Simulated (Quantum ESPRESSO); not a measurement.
# SiC (Moissanite 3C): modes at Γ and the response to a field

Which modes does SiC (Moissanite 3C) have at the zone centre?

Program: Quantum ESPRESSO 7.5. Level of theory: DFT LDA, scalar-relativistic, plane waves, GBRV ultrasoft pseudopotentials. Results are calculated unless marked as measured.

**What experiment says.**

“On melting of silicon carbide under pressure” (2012, arxiv:1210.3244) quotes from earlier work for SiC, 3C polytype (zincblende) (single crystals from silicon oxide and carbon black reaction at 2800 K, annealed in air): lattice constant a (a of cubic 3C-SiC starting crystals) 4.357 Å [Starting-material characterisation; no method, uncertainty or temperature given].

For SiC, cubic 3C zincblende (literature value), “Insight into the structural, elastic and electronic properties of a new orthorhombic 6O-SiC polytype” (2020, pmc:7200658) quotes earlier work: band gap (indirect gap) 2.4 eV [literature value; measurement temperature and method not stated]; Raman mode (TO) 796 cm⁻¹ at 300 K [natural crystal in rock pores].

“Infrared properties of SiC particles” (1999, arxiv:astro-ph/9903031) quotes from earlier work for SiC, 3C (beta, cubic zinc blende) (literature average; scatter up to 0.2): ε∞ (high-frequency dielectric constant) 6.49 [average of published experimental values; polytype label garbled in the row, 3C inferred …].

For SiC, 3C (zinc blende) (high-purity CVD 3C-SiC wafer, 292 K), “Optical properties of silicon carbide for astrophysical applications I. New laboratory infrared reflectance spectra and optical constants” (2008, arxiv:0803.1210) gives, by FTIR reflectance, classical dispersion analysis: infrared mode (TO at Gamma) about 797.5 cm⁻¹ [TO position from reflectance band and dispersion fit; imperfect surface polish].

Most raw output is cut from this account.

## 1. The starting structure

The structure is cubic, space group F-43m (No. 216). The conventional cell has a = 4.358 Å, b = 4.358 Å, c = 4.358 Å, α = 90.00°, β = 90.00°, γ = 90.00°. Si has 4 C at 1.89 Å nearest. Nearest to C lie 4 Si at 1.89 Å. Farther neighbours are not listed.

## 2. A first look

A cheap run with smearing and empty bands tells whether the crystal has a gap, which decides between fixed occupations and smearing later on.

probe.in reads:

```
 &control
    calculation='scf',
    prefix='x',
    outdir='./tmp',
    pseudo_dir='./pseudo',
    tprnfor=.true.,
    tstress=.true.,
    verbosity='high',
 /
 &system
    ibrav=0,
    nat=2,
    ntyp=2,
    ecutwfc=55.0,
    ecutrho=440.0,
    occupations='smearing',
    smearing='gaussian',
    degauss=0.01,
 /
 &electrons
    conv_thr=1.0d-07,
    mixing_beta=0.7,
    electron_maxstep=100,
 /
ATOMIC_SPECIES
 Si     28.0850  Si.upf
 C      12.0110  C.upf
CELL_PARAMETERS angstrom
    -2.179000000    0.000000000    2.179000000
     0.000000000    2.179000000    2.179000000
    -2.179000000    2.179000000    0.000000000
ATOMIC_POSITIONS crystal
 Si     0.000000000   0.000000000   0.000000000
 C      0.250000000   0.250000000   0.250000000
K_POINTS automatic
 8 8 8 0 0 0
```

Started as:

```bash
$ OMP_NUM_THREADS=1 mpirun -n 4 pw.x -nk 4 -in probe.in > probe.out
```

The job ended after 2.1 s (4 MPI ranks of Arm Neoverse V1, shared host).

Read from the output:

```
volume per atom   : 10.35 Å³
pressure          : -4.42 GPa
gap on the k-mesh : 1.317 eV
```

A gap of 1.3 eV opens on this mesh, so the crystal is taken as an insulator; the start stands at -4.4 GPa.

## 3. Relaxing the cell and atoms

The relaxation runs at a cutoff a fifth above that of the response, since stress converges more slowly with the basis than frequencies do. Forces and stress are brought to rest with tight thresholds.

relax.in reads:

```
 &control
    calculation='vc-relax',
    prefix='x',
    outdir='./tmp',
    pseudo_dir='./pseudo',
    tprnfor=.true.,
    tstress=.true.,
    forc_conv_thr=2.0d-05,
    etot_conv_thr=1.0d-07,
    nstep=40,
 /
 &system
    ibrav=0,
    nat=2,
    ntyp=2,
    ecutwfc=66,
    ecutrho=528.0,
    occupations='fixed',
    nbnd=6,
 /
 &electrons
    conv_thr=1.0d-11,
    mixing_beta=0.7,
    electron_maxstep=100,
 /
 &ions
 /
 &cell
    press_conv_thr=0.2,
 /
ATOMIC_SPECIES
 Si     28.0850  Si.upf
 C      12.0110  C.upf
CELL_PARAMETERS angstrom
    -2.179000000    0.000000000    2.179000000
     0.000000000    2.179000000    2.179000000
    -2.179000000    2.179000000    0.000000000
ATOMIC_POSITIONS crystal
 Si     0.000000000   0.000000000   0.000000000
 C      0.250000000   0.250000000   0.250000000
K_POINTS automatic
 10 10 10 0 0 0
```

Started as:

```bash
$ OMP_NUM_THREADS=1 mpirun -n 4 pw.x -nk 4 -in relax.in > relax.out
```

It took 12 s on 4 MPI ranks; 47 s of CPU time.

The steps of the relaxation:

```tsv
step	energy less that of the first step (eV)	largest force (eV/Å)	pressure (GPa)	volume (Å³)
1	0.0000	0.0000	-4.51	20.69
2	-0.0059	0.0000	0.59	20.22
3	-0.0059	0.0000	-0.02	20.27
4	-0.0059	0.0000	0.00	20.27
5	-0.0058	0.0000	0.01	20.27
```

```tsv
conventional cell, symmetrised	before	after	change
a (Å)	4.358	4.328	-0.7 %
b (Å)	4.358	4.328	-0.7 %
c (Å)	4.358	4.328	-0.7 %
volume (Å³/atom)	10.35	10.14	-2.0 %
```

Final coordinates:

```xyz
2
Lattice="-2.1641 0.0000 2.1641 0.0000 2.1641 2.1641 -2.1641 2.1641 0.0000" Properties=species:S:1:pos:R:3 pbc="T T T"
Si    0.0000    0.0000    0.0000
C    -1.0821    1.0821    1.0821
```

The last row of the table of steps is pw.x's closing run on a basis chosen anew for the final cell, so its energy can jump.

Numbers from this step:

* volume per atom: 10.14 Å³
* pressure: 0.009 GPa
* gap on the k-mesh: 1.301 eV

The volume changes by -2.0 % from the cell with which this run began.

## 4. Ground state

The response is built on this ground state, so it is converged far tighter than an energy would need. With a gap, occupations are fixed, which also allows the response to an electric field.

scf.in reads:

```
 &control
    calculation='scf',
    prefix='x',
    outdir='./tmp',
    pseudo_dir='./pseudo',
    tprnfor=.true.,
    tstress=.true.,
 /
 &system
    ibrav=0,
    nat=2,
    ntyp=2,
    ecutwfc=55.0,
    ecutrho=440.0,
    occupations='fixed',
    nbnd=6,
 /
 &electrons
    conv_thr=1.0d-12,
    mixing_beta=0.7,
    electron_maxstep=100,
 /
ATOMIC_SPECIES
 Si     28.0850  Si.upf
 C      12.0110  C.upf
CELL_PARAMETERS angstrom
    -2.164146840    0.000000000    2.164146840
     0.000000000    2.164146840    2.164146840
    -2.164146840    2.164146840    0.000000000
ATOMIC_POSITIONS crystal
 Si     0.000000000   0.000000000   0.000000000
 C      0.250000000   0.250000000   0.250000000
K_POINTS automatic
 12 12 12 0 0 0
```

Started as:

```bash
$ OMP_NUM_THREADS=1 mpirun -n 4 pw.x -nk 4 -in scf.in > scf.out
```

Run time: 4.2 s. Hardware: 4 MPI ranks.

Read from the output:

```
pressure : 0.085 GPa
```

The cell stands at 0.085 GPa, close enough for phonons.

## 5. Linear response at Γ

At q = 0 one unit cell holds all displacements; symmetry groups them into irreducible representations that are solved one by one. The response to a field gives ε∞ and the Born charges, which polar modes need.

ph.in reads:

```
phonons
 &inputph
    prefix='x',
    outdir='./tmp',
    fildyn='g.dyn',
    tr2_ph=1.0d-18,
    epsil=.true.,
 /
0.000000000000 0.000000000000 0.000000000000
```

Started as:

```bash
$ OMP_NUM_THREADS=1 mpirun -n 4 ph.x -nk 4 -in ph.in > ph.out
```

It took 40 s on 4 MPI ranks.

Read from the output:

```
miss of the charge sum rule                                       : 0.001570 e
largest acoustic frequency at the zone centre before the sum rule : -7.73 cm⁻¹
highest optical zone-centre mode (no LO-TO term)                  : 798.4 cm⁻¹
lowest optical zone-centre mode                                   : 798.4 cm⁻¹
mean high-frequency dielectric constant                           : 6.925
largest Born charge in size (third of the trace)                  : 2.732 e
```

Born charge (rows field, columns displacement), before the sum rule (e), principal values of the symmetric part by kind of site:

```tsv
atom	atoms with these values	low	middle	high	mean
Si1	1	2.73	2.73	2.73	2.73
C2	1	-2.73	-2.73	-2.73	-2.73
```

In full for C2:

```
-2.73  0.00  0.00
 0.00 -2.73  0.00
 0.00  0.00 -2.73
```

High-frequency dielectric tensor:

```
6.92 0.00 0.00
0.00 6.92 0.00
0.00 0.00 6.92
```

The acoustic modes at Γ come out as far as 7.7 cm⁻¹ from zero, where they should vanish, a small numerical error; the Born charges miss their sum rule by 0.0016 e, which is good.

## 6. Modes with the sum rule

A rigid shift of the crystal must cost nothing, but grids and finite bases break this; the acoustic sum rule is imposed before the matrix is diagonalised again. With Born charges the intensities follow, and the static dielectric tensor.

dynmat.in reads:

```
 &input
    fildyn='g.dyn',
    asr='simple',
    fileig='dynmat.eig',
    lperm=.true.,
 /
```

Started as:

```bash
$ dynmat.x -in dynmat.in > dynmat.out
```

The job ended after 0.47 s (1 thread).

Read from the output:

```
mean static dielectric constant : 10.30
```

Unit eigenvectors of the mass-weighted matrix after the sum rule; no LO-TO term. The modes at Γ (shares of kinetic energy by element, %):

```tsv
mode	frequency (cm⁻¹)	symmetry	Si %	C %
1	0.0	acoustic	70	30
2	0.0	acoustic	70	30
3	0.0	acoustic	70	30
4	798.4	T2	30	70
5	798.4	T2	30	70
6	798.4	T2	30	70
```

Displacements in mode 5 (798.4 cm⁻¹), the largest set to 1:
```
Si1  0.00  0.00 -0.43
C2   0.00  0.00  1.00
```

Degenerate modes summed, no LO-TO term. Infrared lines, with heights relative to the strongest:

```tsv
position (cm⁻¹)	lines merged	label	IR intensity, relative
798	3	T2	100
```

Static dielectric tensor (ions relaxed, fixed cell):

```
10.30  0.00  0.00
 0.00 10.30  0.00
 0.00  0.00 10.30
```

The rule moves no optical mode by more than 0.1 cm⁻¹.

## 7. The LO-TO splitting (1 0 0)

A longitudinal polar mode sets up a macroscopic field that stiffens it; the term hangs on the direction from which q goes to zero.

dynmat.in reads:

```
 &input
    fildyn='g.dyn',
    asr='simple',
    fileig='dynmat.eig',
    q(1)=1.0,
    q(2)=0.0,
    q(3)=0.0,
 /
```

Started as:

```bash
$ dynmat.x -in dynmat.in > dynmat.out
```

Elapsed: 0.47 s, on 1 thread.

Read from the output:

```
highest mode moved by the LO-TO term : 973.8 cm⁻¹
```

Zone-centre frequencies as printed; negative means imaginary. Modes:

```tsv
mode	frequency (cm⁻¹)
1	0
2	0
3	0
4	798.4
5	798.4
6	973.8
```

The field moves one mode, from 798 to 974 cm⁻¹; the others stay.

## 8. Results

| Property | Result |
| --- | --- |
| space group after relaxation | F-43m |
| volume per atom | 10.1 Å³ |
| gap on the k-mesh | 1.30 eV |
| highest optical zone-centre mode (no LO-TO term) | 798.4 cm⁻¹ |
| highest mode moved by the LO-TO term | 973.8 cm⁻¹ |
| mean high-frequency dielectric constant | 6.92 |
| largest Born charge in size (third of the trace) | 2.73 e |
| mean static dielectric constant | 10.3 |
| imaginary optical modes at the zone centre (no q mesh in this session) | none |

**Reading.** At the LDA level the optical modes of SiC (Moissanite 3C) at the zone centre (no LO-TO term) lie at 798 cm⁻¹. Along the directions run, the highest mode that the macroscopic field moves lies at 974 cm⁻¹. Lattice motion raises the mean dielectric constant from 6.925 to 10.30. The Lyddane-Sachs-Teller relation holds: (ωLO/ωTO)² is 1.49 and ε₀/ε∞ is 1.49. These are harmonic frequencies at zero temperature: anharmonic shifts and linewidths and thermal expansion are left out.

Calculation against experiment:

| quantity | measured | LDA GBRV ultrasoft, Quantum ESPRESSO |
| --- | --- | --- |
| lattice constant a (Å) | 4.357 | 4.328 (-0.7 %) |
| band gap (gap on the k-mesh) (eV) | 2.4 | 1.30 (-1.10 eV) |
| ε∞ (mean of the tensor) | 6.49 | 6.92 (+6.7 %) |
| Raman mode, TO (cm⁻¹) | 796 | 798 (+0.3 %) |
| infrared mode, TO at Gamma (cm⁻¹) | 797.5 | 798 (+0.1 %) |

Measured values from arxiv:1210.3244 (2012), pmc:7200658 (2020), arxiv:astro-ph/9903031 (1999) and arxiv:0803.1210 (2008).

Verdict: The lattice constant a is off by -0.7 %: good agreement. The band gap is off by -1.10 eV. Local and semilocal functionals usually give gaps below the measured ones. The computed gap is read on a k-mesh, which can miss the band edges. Zero-point and thermal motion shift the measured gap. The ε∞ is off by +6.7 %: good agreement. The Raman mode is off by +0.3 %: good agreement. The infrared mode is off by +0.1 %: good agreement. The grades are ours: good and fair within 0.7 and 1.5 % for the lattice constant a, 7 and 18 % for the ε∞, 3 and 7 % for the Raman mode and 3 and 7 % for the infrared mode. For lattice constants, Raman mode and infrared mode the calculation has a static lattice, without zero-point motion or thermal expansion (measured at up to 300 K).

[Host names and launcher messages were left out of these logs when they were recorded.]

[Logs are printed without paths, hosts, clocks, repeated set-up lines and the standing remarks that a program may print on its own settings, such as how far it seeks lower states.]

[Hosts, paths, dates, database ids (printed as entryN), source tags and the programs' standing remarks are cut or masked in the printed files.]
